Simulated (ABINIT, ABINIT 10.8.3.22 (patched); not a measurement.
# Completion of the band sum in GW: LiHF2 (C2/m)

Aim: few bands, with and without a completion of the sum over empty states, for LiHF2 (C2/m).

Method: PBEsol and many-body steps on it, plane waves, in ABINIT 10.8.3.22 (patched build).

## 1. Starting point

It takes space group C2/m (No. 12, monoclinic). Conventional cell: a = 5.095 Å, b = 3.070 Å, c = 4.903 Å, α = 90.00°, β = 121.02°, γ = 90.00°. Li has 6 F at 2.00 to 2.04 Å nearest. Nearest to H lie 2 F at 1.14 Å. Nearest to F lie 1 H at 1.14 Å and 3 Li at 2.00 to 2.04 Å. Farther neighbours and most contacts between anions are not listed.

The cell and positions are those that the Materials Project relaxed with its own functionals (PBE, PBE+U or r2SCAN), kept fixed.

## 2. Empty states on the mesh, 4×4×2 mesh, 37 bands

This step: ABINIT 10.8.3.22 (patched build); DFT, PBEsol, plane waves, norm-conserving pseudopotentials.

The sums over transitions need many empty states on a uniform mesh; this step solves for them.

File run.abi:

```
acell 3*1.0 Angstrom
rprim 
  2.547496000000 -1.534899000000 0.000000000000
  2.547496000000 1.534899000000 0.000000000000
  -2.526944000000 -0.000000000000 4.201520000000
ntypat 3
znucl 3 1 9
natom 4
typat 1 2 3 3
xred 
  0.000000000000 0.000000000000 0.000000000000
  0.000000000000 0.000000000000 0.500000000000
  0.209803000000 0.209803000000 0.750702000000
  0.790197000000 0.790197000000 0.249298000000
pp_dirpath "pseudos"
pseudos "Li.upf, H.upf, F.upf"
ecut 36
ngkpt 4 4 2
nshiftk 1
shiftk 0 0 0
kptopt 1
chksymbreak 0
iscf -2
irdden 1
istwfk *1
nband 37
nbdbuf 4
tolwfr 1e-09
nstep 60
prtvol 0
indata_prefix "in"
outdata_prefix "out"
tmpdata_prefix "tmp"
```

Launch:

```
$ abinit run.abi > log
```

Numbers of over 12 decimals in the logs are rounded to 6 here.

Output:

```text
.Version 10.8.3.22 of ABINIT. v10.8.2 released Aug 2026.

 Symmetries : space group C2/m (# 12); Bravais mC (1-face-center monocl.)
[... echo of the input left out ...]
== DATASET  1 ==================================================================
-   mpi_nproc: 1, omp_nthreads: -1 (-1 if OMP is not activated)

--- !DatasetInfo
iteration_state: {dtset: 1, }
dimensions: {natom: 4, nkpt: 14, mband: 37, nsppol: 1, nspinor: 1, nspden: 1, mpw: 2327, }
cutoff_energies: {ecut:  36.0, pawecutdg:  -1.0, }
[...]
0.83642    0.85245    0.92495    0.94834    0.94847    0.99702    1.04828    1.09624
   1.16534    1.19406    1.24794    1.27851    1.42398    1.42780    1.55149    1.55361
   1.62304    1.70818    1.78496    1.88404    1.94604
 prteigrs : prtvol=0 or 1, do not print more k-points.

== END DATASET(S) ==============================================================
================================================================================

 -outvars: echo values of variables after computation  --------
            nband          37
             nkpt          14
          spgroup          12
 [... the other variables as echoed above ...]

 Calculation completed.
```

Run time: 13 s. Hardware: 1 MPI rank of Arm Neoverse V2, shared host; peak memory 0.08 GiB.

Numbers from this step:

- gap: 8.408 eV
- k of the valence top: 0, 0, 0.5
- k of the conduction bottom: 0, 0, 0
- least direct gap: 8.531 eV
- k points computed: 14
- lowest point of the top converged band, above the valence top: 46.34 eV

On this mesh the gap is 8.408 eV.

The density comes from a self-consistent run that is not shown.

## 3. Screening, 4×4×2 mesh, 33 bands, screening to 122.5 eV

The RPA dielectric matrix is built and inverted for each q.

This step: RPA screening on PBEsol, plane waves, norm-conserving pseudopotentials.

Changes to run.abi since step 2:

```diff
@@ -22,10 +22,11 @@
 chksymbreak 0
-iscf -2
-irdden 1
 istwfk *1
-nband 37
-nbdbuf 4
-tolwfr 1e-09
-nstep 60
-prtvol 0
+occopt 1
+irdwfk 1
+optdriver 3
+nband 33
+ecuteps 4.5
+inclvkb 2
+awtr 1
+symchi 1
 indata_prefix "in"
```

Launch:

```
$ abinit run.abi > log
```

Output:

```text
.Version 10.8.3.22 of ABINIT. v10.8.2 released Aug 2026.

 Symmetries : space group C2/m (# 12); Bravais mC (1-face-center monocl.)
[... echo of the input left out ...]
== DATASET  1 ==================================================================
-   mpi_nproc: 1, omp_nthreads: -1 (-1 if OMP is not activated)

--- !DatasetInfo
iteration_state: {dtset: 1, }
dimensions: {natom: 4, nkpt: 14, mband: 33, nsppol: 1, nspinor: 1, nspden: 1, mpw: 2327, }
cutoff_energies: {ecut:  36.0, pawecutdg:  -1.0, }
electrons: {nelect:   1.80000000E+01, charge:   0.00000000E+00, occopt:   1.00000000E+00, tsmear:   1.00000000E-02, }

 SCREENING: Calculation of the susceptibility and dielectric matrices

 Based on a program developped by R.W. Godby, V. Olevano, G. Onida, and L. Reining.
 Incorporated in ABINIT by V. Olevano, G.-M. Rignanese, and M. Torrent.
.Using double precision arithmetic ; gwpc =  8

[... cell and pseudopotentials left out ...]
--------------------------------------------------------------------------------

 ==== K-mesh for the wavefunctions ====
 Number of points in the irreducible wedge :    14
[... list of points left out ...]
 Together with  4 symmetry operations and time-reversal symmetry
 yields    32 points in the full Brillouin Zone.

 ==== Q-mesh for the screening function ====
 Number of points in the irreducible wedge :    14
[... list of points left out ...]
 Together with  4 symmetry operations and time-reversal symmetry
 yields    32 points in the full Brillouin Zone.

 setmesh: FFT mesh size selected  =    20x   20x   30
          total number of points  =        12000

 vcoul_init : cutoff-mode = AUXILIARY_FUNCTION
 q-points for optical limit:   1
     1)      0.000010    0.000020    0.000030

- screening: taking advantage of time-reversal symmetry
- Maximum band index for partially occupied states nbvw = 9
- Remaining bands to be divided among processors   nbcw = 24
- Number of bands treated by each node ~24

 Number of electrons calculated from density =   18.0000; Expected =   18.0000
 average of density, n =  0.081179
 r_s =    1.4327
 omega_plasma =   27.4839 [eV]

 calculating chi0 at frequencies [eV] :
  1    0.000000E+00    0.000000E+00
  2    0.000000E+00    2.748392E+01

--------------------------------------------------------------------------------
  q-point number  1        q = ( 0.000000, 0.000000, 0.000000) [r.l.u.]
--------------------------------------------------------------------------------
[... chi0 elements left out ...]
 For q-point:  0.000010 0.000020 0.000030
  dielectric constant =   2.0545
  dielectric constant without local fields =   2.1514

  Average fulfillment of the sum rule on Im[epsilon] for q-point    1 :     33.03  [%]
[... wings left out ...]
  q-point number  2        q = ( 0.250000, 0.000000, 0.000000) [r.l.u.]
--------------------------------------------------------------------------------
[... chi0 elements left out ...]
  Average fulfillment of the sum rule on Im[epsilon] for q-point    2 :     46.47  [%]

 [... 12 further q-points ...]
```

Elapsed: 12 s, on 1 MPI rank; peak memory 0.18 GiB.

This step gave:

- ε∞ with local fields, on this mesh, along the program's q direction: 2.054
- the same without local fields: 2.151
- plasma frequency: 27.48 eV
- plane waves in the screening matrix: 105

Local fields lower ε∞ by 5 %. On a Γ-centred mesh this coarse the value itself is usually too large, while a short band sum pulls it down.

## 4. 33 bands

The self-energy is evaluated for the states that the input lists, and the levels follow from it, in one-shot runs by the linearised quasiparticle equation.

This step: G0W0 on PBEsol, plane waves, norm-conserving pseudopotentials.

Changes to run.abi since step 3:

```diff
@@ -25,8 +25,17 @@
 irdwfk 1
-optdriver 3
+optdriver 4
 nband 33
+gwcalctyp 0
+ecutsigx 36
+symsigma 1
+nkptgw 2
+kptgw 
+  0.0000000000 0.0000000000 0.5000000000
+  0.0000000000 0.0000000000 0.0000000000
+bdgw 
+  8 11
+  8 11
 ecuteps 4.5
-inclvkb 2
-awtr 1
-symchi 1
+irdscr 1
+ppmodel 1
 indata_prefix "in"
```

Launch:

```
$ abinit run.abi > log
```

Output:

```text
.Version 10.8.3.22 of ABINIT. v10.8.2 released Aug 2026.

 Symmetries : space group C2/m (# 12); Bravais mC (1-face-center monocl.)
[... echo of the input left out ...]
== DATASET  1 ==================================================================
-   mpi_nproc: 1, omp_nthreads: -1 (-1 if OMP is not activated)

--- !DatasetInfo
iteration_state: {dtset: 1, }
dimensions: {natom: 4, nkpt: 14, mband: 33, nsppol: 1, nspinor: 1, nspden: 1, mpw: 2327, }
cutoff_energies: {ecut:  36.0, pawecutdg:  -1.0, }
electrons: {nelect:   1.80000000E+01, charge:   0.00000000E+00, occopt:   1.00000000E+00, tsmear:   1.00000000E-02, }

 SIGMA: Calculation of the GW corrections

 Based on a program developped by R.W. Godby, V. Olevano, G. Onida, and L. Reining.
 Incorporated in ABINIT by V. Olevano, G.-M. Rignanese, and M. Torrent.
.Using double precision arithmetic ; gwpc =  8

[... cell and pseudopotentials left out ...]
--------------------------------------------------------------------------------

 ==== K-mesh for the wavefunctions ====
 Number of points in the irreducible wedge :    14
[... list of points left out ...]
 Together with  4 symmetry operations and time-reversal symmetry
 yields    32 points in the full Brillouin Zone.

 ==== Q-mesh for screening function ====
 Number of points in the irreducible wedge :    14
[... list of points left out ...]
 Together with  4 symmetry operations and time-reversal symmetry
 yields    32 points in the full Brillouin Zone.

 vcoul_init : cutoff-mode = AUXILIARY_FUNCTION
 q-points for optical limit:   1
     1)      0.000010    0.000020    0.000030
 setmesh: FFT mesh size selected  =    27x   27x   45
          total number of points  =        32805

 Number of electrons calculated from density =   18.0000; Expected =   18.0000
 average of density, n =  0.081179
 r_s =    1.4327
 omega_plasma =   27.4839 [eV]

 === KS Band Gaps ===
  >>>> For spin  1
   Minimum direct gap =   8.5313 [eV], located at k-point      :   0.0000  0.0000  0.0000
   Fundamental gap    =   8.4081 [eV], Top of valence bands at :   0.0000  0.0000  0.5000
                                       Bottom of conduction at :   0.0000  0.0000  0.0000
 SIGMA fundamental parameters:
 PLASMON POLE MODEL  1
 number of plane-waves for SigmaX                 2327
 number of plane-waves for SigmaC and W            105
 number of plane-waves for wavefunctions          2327
 number of bands                                    33
 number of independent spin polarizations            1
 number of spinorial components                      1
 number of k-points in IBZ                          14
 number of q-points in IBZ                          14
 number of symmetry operations                       4
 number of k-points in BZ                           32
 number of q-points in BZ                           32
 number of frequencies for dSigma/dE                 9
 frequency step for dSigma/dE [eV]                0.25
 number of omega for Sigma on real axis              0
 max omega for Sigma on real axis  [eV]           0.00
 zcut for avoiding poles [eV]                     0.10

 EPSILON^-1 parameters (SCR file):
 dimension of the eps^-1 matrix on file            105
 dimension of the eps^-1 matrix used               105
 number of plane-waves for wavefunctions          2327
 number of bands                                    33
 number of q-points in IBZ                          14
 number of frequencies                               2
 number of real frequencies                          1
 number of imag frequencies                          1

 matrix elements of self-energy operator (all in [eV])

 Perturbative Calculation

--- !SelfEnergy_ee
iteration_state: {dtset: 1, }
kpoint     : [   0.000,    0.000,    0.500, ]
spin       : 1
KS_gap     :    9.591
QP_gap     :   14.043
Delta_QP_KS:    4.452
data: !SigmaeeData |
     Band     E0 <VxcDFT>   SigX SigC(E0)      Z dSigC/dE  Sig(E)    E-E0       E
        8  -2.711 -22.449 -30.373   4.952   0.832  -0.202 -24.922  -2.472  -5.184
        9  -2.601 -22.716 -30.636   4.979   0.832  -0.203 -25.162  -2.446  -5.046
       10   6.990 -10.436  -5.691  -2.507   0.897  -0.115  -8.429   2.007   8.997
       11   9.683 -11.936  -6.668  -2.669   0.890  -0.123  -9.622   2.314  11.997

--- !SelfEnergy_ee
iteration_state: {dtset: 1, }
kpoint     : [   0.000,    0.000,    0.000, ]
spin       : 1
KS_gap     :    8.531
QP_gap     :   12.587
Delta_QP_KS:    4.056
data: !SigmaeeData |
     Band     E0 <VxcDFT>   SigX SigC(E0)      Z dSigC/dE  Sig(E)    E-E0       E
        8  -2.809 -22.503 -30.483   4.979   0.831  -0.203 -24.997  -2.494  -5.303
        9  -2.724 -23.300 -30.563   4.668   0.836  -0.197 -25.469  -2.169  -4.892
       10   5.807 -10.780  -6.129  -2.550   0.898  -0.113  -8.893   1.887   7.695
       11  10.146  -8.563  -3.435  -2.800   0.903  -0.108  -6.462   2.101  12.247

== END DATASET(S) ==============================================================
================================================================================

 -outvars: echo values of variables after computation  --------
           etotal      0.0000000000E+00
            nband          33
             nkpt          14
          spgroup          12
 [... the other variables as echoed above ...]

 Calculation completed.
```

Elapsed: 3.7 s, on 1 MPI rank; peak memory 0.19 GiB.

This step gave:

```yaml
g0w0_gap_on_the_points_computed: 12.59 eV
starting_gap_on_the_mesh: 8.408 eV
k_of_the_valence_top: 0, 0, 0
k_of_the_conduction_bottom: 0, 0, 0
z_at_the_valence_top: 0.836
z_at_the_conduction_bottom: 0.898
least_direct_g0w0_gap_on_the_computed_points: 12.59 eV
```

The gap on the mesh goes from 8.41 eV to 12.59 eV, a correction of +4.18 eV.

## 5. Screening, 4×4×2 mesh, 17 bands, screening to 122.5 eV

This step: RPA screening on PBEsol, plane waves, norm-conserving pseudopotentials.

Changes to run.abi since step 4:

```diff
@@ -25,17 +25,8 @@
 irdwfk 1
-optdriver 4
-nband 33
-gwcalctyp 0
-ecutsigx 36
-symsigma 1
-nkptgw 2
-kptgw 
-  0.0000000000 0.0000000000 0.5000000000
-  0.0000000000 0.0000000000 0.0000000000
-bdgw 
-  8 11
-  8 11
+optdriver 3
+nband 17
 ecuteps 4.5
-irdscr 1
-ppmodel 1
+inclvkb 2
+awtr 1
+symchi 1
 indata_prefix "in"
```

Launch:

```
$ abinit run.abi > log
```

Output:

```text
.Version 10.8.3.22 of ABINIT. v10.8.2 released Aug 2026.

 Symmetries : space group C2/m (# 12); Bravais mC (1-face-center monocl.)
[... echo of the input left out ...]
== DATASET  1 ==================================================================
-   mpi_nproc: 1, omp_nthreads: -1 (-1 if OMP is not activated)

--- !DatasetInfo
iteration_state: {dtset: 1, }
dimensions: {natom: 4, nkpt: 14, mband: 17, nsppol: 1, nspinor: 1, nspden: 1, mpw: 2327, }
cutoff_energies: {ecut:  36.0, pawecutdg:  -1.0, }
electrons: {nelect:   1.80000000E+01, charge:   0.00000000E+00, occopt:   1.00000000E+00, tsmear:   1.00000000E-02, }

 SCREENING: Calculation of the susceptibility and dielectric matrices

 Based on a program developped by R.W. Godby, V. Olevano, G. Onida, and L. Reining.
 Incorporated in ABINIT by V. Olevano, G.-M. Rignanese, and M. Torrent.
.Using double precision arithmetic ; gwpc =  8

[... cell and pseudopotentials left out ...]
--------------------------------------------------------------------------------

 ==== K-mesh for the wavefunctions ====
 Number of points in the irreducible wedge :    14
[... list of points left out ...]
 Together with  4 symmetry operations and time-reversal symmetry
 yields    32 points in the full Brillouin Zone.

 ==== Q-mesh for the screening function ====
 Number of points in the irreducible wedge :    14
[... list of points left out ...]
 Together with  4 symmetry operations and time-reversal symmetry
 yields    32 points in the full Brillouin Zone.

 setmesh: FFT mesh size selected  =    20x   20x   30
          total number of points  =        12000

 vcoul_init : cutoff-mode = AUXILIARY_FUNCTION
 q-points for optical limit:   1
     1)      0.000010    0.000020    0.000030

- screening: taking advantage of time-reversal symmetry
- Maximum band index for partially occupied states nbvw = 9
- Remaining bands to be divided among processors   nbcw = 8
- Number of bands treated by each node ~8

 Number of electrons calculated from density =   18.0000; Expected =   18.0000
 average of density, n =  0.081179
 r_s =    1.4327
 omega_plasma =   27.4839 [eV]

 calculating chi0 at frequencies [eV] :
  1    0.000000E+00    0.000000E+00
  2    0.000000E+00    2.748392E+01

--------------------------------------------------------------------------------
  q-point number  1        q = ( 0.000000, 0.000000, 0.000000) [r.l.u.]
--------------------------------------------------------------------------------
[... chi0 elements left out ...]
 For q-point:  0.000010 0.000020 0.000030
  dielectric constant =   1.9684
  dielectric constant without local fields =   2.0404

  Average fulfillment of the sum rule on Im[epsilon] for q-point    1 :     14.85  [%]
[... wings left out ...]
  q-point number  2        q = ( 0.250000, 0.000000, 0.000000) [r.l.u.]
--------------------------------------------------------------------------------
[... chi0 elements left out ...]
  Average fulfillment of the sum rule on Im[epsilon] for q-point    2 :     24.16  [%]

 [... 12 further q-points ...]
```

Run time: 5.1 s. Hardware: 1 MPI rank; peak memory 0.17 GiB.

Numbers from this step:

* ε∞ with local fields, on this mesh, along the program's q direction: 1.968
* the same without local fields: 2.040
* plasma frequency: 27.48 eV
* plane waves in the screening matrix: 105

(Part 1 of 2 ends here.)

[Paths, hosts, dates, memory and timing lines, banners, echoed tables and standing remarks are left out of the program output.]

[Logs are printed without paths, hosts, clocks, repeated set-up lines and the standing remarks that a program may print on its own settings, such as how far it seeks lower states.]

[Runs of the session that timed out or met a known fault of the program may be left out.]

[Hosts, paths, dates, database ids (printed as entryN), source tags and the programs' standing remarks are cut or masked in the printed files.]

[G0W0 gaps are taken among the corrected bands and points alone; a level outside them can change the order at an edge.]

[Where the unnamed code stands beside ABINIT at settings called matched, ABINIT's density can come from a denser mesh and the files from another edition; pairs whose starting gaps differed by over 0.03 eV were left out, so agreement reads better than it is.]
